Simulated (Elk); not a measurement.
# AgI (Iodargyrite): what the settings do to the optical spectrum

Settings are changed, step by step, from a base run on AgI (Iodargyrite). The cell comes from an older database entry, whose edges can differ from later determinations, mostly by under a per cent.

Method: DFT, PBE, all-electron APW+lo, Dirac cores, scalar-relativistic bands, independent-particle optical response without local fields, in Elk 11.2.3 (patched build).

The database entry behind the starting cell is an old determination (1935), so it need not match the best structure at ambient conditions.

### Step 1. The structure

It takes space group P6_3mc (No. 186, hexagonal). The conventional cell has a = 4.590 Å, b = 4.590 Å, c = 7.520 Å, α = 90.00°, β = 90.00°, γ = 120.00°. Nearest to I lie 4 Ag at 2.78 to 2.82 Å. Nearest to Ag lie 4 I at 2.78 to 2.82 Å. Farther neighbours and most contacts between anions are not listed.

### Step 2. Ground state

The self-consistent density comes first; it also tells whether there is a gap, which decides the occupations and the need for a Drude term.

This step: DFT, PBE, all-electron APW+lo, Dirac cores, scalar-relativistic bands, ground state (Elk 11.2.3 (patched build)).

Contents of elk.in:

```
tasks
  0
  120

xctype
  20

nempty
  14

lorbcnd
  .true.

rgkmax
  7.0

swidth
  0.0018375

maxscl
  100

epsengy
  1e-05

sppath
  './'

avec
  8.673842912064 0.000000000000 0.000000000000
  -4.336921456032 7.511768310283 0.000000000000
  0.000000000000 0.000000000000 14.210740457186

atoms
  2
  'I.in'
  2
  0.333333333333 0.666666666667 0.500000000000   0.000 0.000 0.000
  0.666666666667 0.333333333333 0.000000000000   0.000 0.000 0.000
  'Ag.in'
  2
  0.333333333333 0.666666666667 0.130000000000   0.000 0.000 0.000
  0.666666666667 0.333333333333 0.630000000000   0.000 0.000 0.000

ngridk
  8 8 4
```

The run is started by

```bash
$ OMP_NUM_THREADS=4 elk
```

Numbers of over 12 decimals in the logs are rounded to 6 here.

Output:

```text
┌─────────────────────────┐
│ Elk code version 11.2.3 │
└─────────────────────────┘

All units are atomic (Hartree, Bohr, etc.)

┌─────────────────────────────────────────────────┐
│ Ground-state run starting from atomic densities │
└─────────────────────────────────────────────────┘

Lattice vectors :
   8.673842912       0.000000000       0.000000000
  -4.336921456       7.511768310       0.000000000
   0.000000000       0.000000000       14.21074046

Reciprocal lattice vectors :
  0.7243831103      0.4182227837      -0.000000000
[...]
muffin-tins (core leakage)
  species : 1 (I)
[...]
species : 2 (Ag)
   atom 1                    :    45.89572111     ( -0.3322612194E-06)
   atom 2                    :    45.89572111     ( -0.3322612194E-06)
 total in muffin-tins        :    193.7031213
 total calculated charge     :    199.9988647
 total charge                :    200.0000000
 error                       :   0.1135274230E-02

┌──────────────────────────────┐
│ Self-consistent loop stopped │
└──────────────────────────────┘

Warning : core states of species 1 leak from the muffin-tin :   0.1998052998E-03

Wrote STATE.OUT
[key lines of the parts left out:]
total energy                :     -24872.752890242
```

The job ended after 53 s (4 threads of Arm Neoverse V2, shared host; peak memory 0.26 GiB).

Read-outs, printed or worked out from the files:

| Quantity | Value |
| --- | --- |
| total energy | -24873 Ha |
| Fermi energy | 3.007 eV |
| DOS at the Fermi level | 9.81e-7 states/eV/cell |
| gap on the k-mesh | 1.341 eV |
| direct gap on the mesh | 1.341 eV |

There is a gap, 1.34 eV on this mesh (points off the mesh can give less), so no carriers' term is needed.

### Step 3. Independent particles

With the density converged, the vertical transitions are summed over the zone.

This step: DFT, PBE, all-electron APW+lo, Dirac cores, scalar-relativistic bands, independent-particle optical response without local fields (Elk 11.2.3 (patched build)).

elk.in, as its differences from that of step 2:

```diff
@@ -1,4 +1,7 @@
 tasks
-  0
-  120
+  121
+
+optcomp
+  1 1
+  3 3
 
@@ -17,9 +20,7 @@
 swidth
-  0.0018375
+  0.0055124
 
-maxscl
-  100
-
-epsengy
-  1e-05
+wplot
+  400 100 0
+  0.0 0.80849
```

The run is started by

```bash
$ OMP_NUM_THREADS=4 elk
```

Output:

```text
┌─────────────────────────────────┐
│ Elk code version 11.2.3 started │
└─────────────────────────────────┘

Info(readinput): the functional depends on the density's gradient
 muffin-tin radial points multiplied by    2.00000
 (not where nrmtscf is given)

┌────────────────────┐
│ Current task : 121 │
└────────────────────┘

Info(findsymcrys): atomic basis shift (lattice) :
  0.6666666667      0.3333333333      0.5000000000
See GEOMETRY.OUT for new atomic positions

Info(dielectric):
 dielectric tensor written to EPSILON_ij.OUT
 optical conductivity written to SIGMA_ij.OUT
 for components
  i = 1, j = 1
  i = 3, j = 3

┌──────────────────┐
│ Elk code stopped │
└──────────────────┘
```

It took 3.4 s on 4 threads; peak memory 0.06 GiB.

This step gave:

```
electronic dielectric constant ε∞, mean over x, y and z (by symmetry where fewer were run) : 5.617
main peak of Im epsilon, first axis                                                        : 6.097 eV
```

The Im ε has structure finer than the step of the table below, so its rows give means over 1 eV, whole bins alone (the curve runs from 0 to 21.9 eV). Peaks (eV: height): E ∥ x 6.1: 8.42, 7.0: 7.70; E ∥ z 2.1: 2.24, 4.0: 5.87, 4.7: 6.03, 6.2: 9.12, 6.9: 7.45.

Values under the direct gap are tails of Lorentzian lines. Im ε against photon energy; means over each step:

| photon energy (eV) | E ∥ x | E ∥ z |
| --- | --- | --- |
| 1 | 0.350 | 0.370 |
| 2 | 0.917 | 1.11 |
| 3 | 1.95 | 1.91 |
| 4 | 3.78 | 4.10 |
| 5 | 4.31 | 4.77 |
| 6 | 6.90 | 6.90 |
| 7 | 6.92 | 6.75 |
| 8 | 4.37 | 4.37 |
| 9 | 2.69 | 2.88 |
| 10 | 1.88 | 1.86 |
| 11 | 1.45 | 1.29 |
| 12 | 1.04 | 1.03 |
| 13 | 0.957 | 0.904 |
| 14 | 0.881 | 0.934 |
| 15 | 0.930 | 0.963 |
| 16 | 0.858 | 0.805 |
| 17 | 0.665 | 0.628 |
| 18 | 0.529 | 0.516 |
| 19 | 0.478 | 0.510 |
| 20 | 0.464 | 0.416 |
| 21 | 0.387 | 0.377 |

### Step 4. RPA with local fields

Local fields let the induced charge screen the field inside the cell, which as a rule lowers ε, most along directions where the density is uneven.

This step: DFT, PBE, all-electron APW+lo, Dirac cores, scalar-relativistic bands, RPA, optical limit (Elk 11.2.3 (patched build)).

elk.in, as its differences from that of step 3:

```diff
@@ -1,3 +1,9 @@
 tasks
-  121
+  320
+
+fxctype
+  1
+
+gmaxrf
+  2.2
```

The run is started by

```bash
$ OMP_NUM_THREADS=4 elk
```

Output:

```text
┌─────────────────────────────────┐
│ Elk code version 11.2.3 started │
└─────────────────────────────────┘

Info(readinput): the functional depends on the density's gradient
 muffin-tin radial points multiplied by    2.00000
 (not where nrmtscf is given)

┌────────────────────┐
│ Current task : 320 │
└────────────────────┘

Info(findsymcrys): atomic basis shift (lattice) :
  0.6666666667      0.3333333333      0.5000000000
See GEOMETRY.OUT for new atomic positions
```

Elapsed: 18 min, on 4 threads; peak memory 0.24 GiB.

The run was cut off at its time limit.

### Step 5. ALDA kernel

The adiabatic LDA kernel adds short-range exchange and correlation to the response; in crystals it binds no excitons.

This step: DFT, PBE, all-electron APW+lo, Dirac cores, scalar-relativistic bands, linear-response TDDFT with the ALDA kernel, optical limit (Elk 11.2.3 (patched build)).

elk.in, as its differences from that of step 4:

```diff
@@ -4,3 +4,3 @@
 fxctype
-  1
+  3
```

The run is started by

```bash
$ OMP_NUM_THREADS=4 elk
```

Output:

```text
┌─────────────────────────────────┐
│ Elk code version 11.2.3 started │
└─────────────────────────────────┘

Info(readinput): the functional depends on the density's gradient
 muffin-tin radial points multiplied by    2.00000
 (not where nrmtscf is given)

Info(elk): several copies of Elk may be running in this path
(this could be intentional, or result from a previous crash,
 or arise from an incorrect MPI compilation)

┌────────────────────┐
│ Current task : 320 │
└────────────────────┘

Info(findsymcrys): atomic basis shift (lattice) :
  0.6666666667      0.3333333333      0.5000000000
See GEOMETRY.OUT for new atomic positions
```

It took 18 min on 4 threads; peak memory 0.24 GiB.

The run was cut off at its time limit.

### Step 6. Loss at finite momentum

The inverse dielectric function at finite momentum is what electrons and inelastic X-rays measure.

This step: DFT, PBE, all-electron APW+lo, Dirac cores, scalar-relativistic bands, RPA, finite momentum transfer (Elk 11.2.3 (patched build)).

elk.in, as its differences from that of step 5:

```diff
@@ -4,3 +4,3 @@
 fxctype
-  3
+  1
 
@@ -9,5 +9,4 @@
 
-optcomp
-  1 1
-  3 3
+vecql
+  0.250000000000 0.000000000000 0.000000000000
 
@@ -30,3 +29,3 @@
   400 100 0
-  0.0 0.80849
+  0.0 1.10248
```

The run is started by

```bash
$ OMP_NUM_THREADS=4 elk
```

Output:

```text
┌─────────────────────────────────┐
│ Elk code version 11.2.3 started │
└─────────────────────────────────┘

Info(readinput): the functional depends on the density's gradient
 muffin-tin radial points multiplied by    2.00000
 (not where nrmtscf is given)

┌────────────────────┐
│ Current task : 320 │
└────────────────────┘

Info(findsymcrys): atomic basis shift (lattice) :
  0.6666666667      0.3333333333      0.5000000000
See GEOMETRY.OUT for new atomic positions
```

Run time: 18 min. Hardware: 4 threads; peak memory 0.24 GiB.

The run was cut off at its time limit.

### Step 7. Results

```json
{
  "electronic dielectric constant ε∞, mean over x, y and z (by symmetry where fewer were run) (independent particles)": "5.62",
  "main peak of Im epsilon, first axis": "6.10 eV"
}
```

**Reading.** On the mesh the gap is 1.34 eV and the least direct gap 1.34 eV. Excitons and phonon-assisted transitions are missing, and so are local fields; PBE gaps are as a rule too small, which pulls the onset down and ε∞ up. Spin-orbit coupling is left out although heavy atoms are present. The sum runs over mesh points, so small or evenly spaced maxima can still be ripples of the mesh. The mesh misses the corner K of the hexagonal zone, so gaps read from it can be too wide where band edges lie there. Besides steps told in other documents, this task had 3 steps that ran out of time; those not told in a step above aren't shown.

[Machine, clock and banner lines and Python warnings are left out of the logs.]

[Logs are printed without paths, hosts, clocks, repeated set-up lines and the standing remarks that a program may print on its own settings, such as how far it seeks lower states.]

[Hosts, paths, dates, database ids (printed as entryN), source tags and the programs' standing remarks are cut or masked in the printed files.]
